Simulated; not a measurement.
```cif
data_cspbf3
_symmetry_space_group_name_H-M 'Pm-3m'
_symmetry_Int_Tables_number 221
_cell_length_a 4.8143
_cell_length_b 4.8143
_cell_length_c 4.8143
_cell_angle_alpha 90.000
_cell_angle_beta 90.000
_cell_angle_gamma 90.000
_cell_volume 111.58
loop_
_atom_site_label
_atom_site_type_symbol
_atom_site_symmetry_multiplicity
_atom_site_Wyckoff_symbol
_atom_site_fract_x
_atom_site_fract_y
_atom_site_fract_z
_atom_site_occupancy
Cs1 Cs 1 b 0.50000 0.50000 0.50000 1
Pb1 Pb 1 a 0.00000 0.00000 0.00000 1
F1 F 3 d 0.50000 0.00000 0.00000 1
_calc_subject 'CsPbF3 (Pm-3m): phonons and vibrational spectra'
_calc_method 'DFT PBEsol, scalar-relativistic, plane waves, PAW; PAW set soft_1'
_calc_program 'unnamed code'
_calc_settings_of_one_run 'cutoff 420 eV, 6×6×6 k-mesh, 2×2×2 q-mesh, fixed occupations, PAW set soft 1'
_calc_cost '2 runs, 5 min in all on 4 threads of Arm Neoverse V2, shared host (the runs of this entry)'
_calc_notes 'The program’s warnings: vibrations at or below zero. Spin-orbit coupling is left out, which can matter for the heavy elements here. The PAW files were made for PBE and serve the other functionals too. With the macroscopic field of the longitudinal modes the top of the zone-centre spectrum lies at 348 cm⁻¹, against 170 cm⁻¹ without it. These are harmonic frequencies at zero temperature: anharmonic shifts, linewidths and thermal expansion are left out.'
_calc_space_group_within_0p01_a 'Pm-3m'
_calc_volume_per_atom '22.3 Å³'
_calc_gap_on_the_k_mesh '2.63 eV'
_calc_highest_optical_mode_at_the_zone_centre_no_lo_to_term '170 cm⁻¹'
_calc_top_of_the_zone_centre_spectrum_with_the_field '348 cm⁻¹'
_calc_lowest_optical_zone_centre_mode '-51.6 cm⁻¹'
_calc_mean_high_frequency_dielectric_constant '3.08'
_calc_largest_born_charge_third_of_the_trace '3.29 e'
_calc_lowest_mode_on_the_q_mesh_acoustic_modes_at_gamma_apart '-68.3 cm⁻¹'
_calc_highest_frequency_on_the_path_or_at_a_solved_wavevector '423 cm⁻¹'
_calc_imaginary_modes_on_the_2x2x2_q_mesh 'yes'
```

[Logs are printed without paths, hosts, clocks, repeated set-up lines and the standing remarks that a program may print on its own settings, such as how far it seeks lower states.]

[Hosts, paths, dates, database ids (printed as entryN), source tags and the programs' standing remarks are cut or masked in the printed files.]
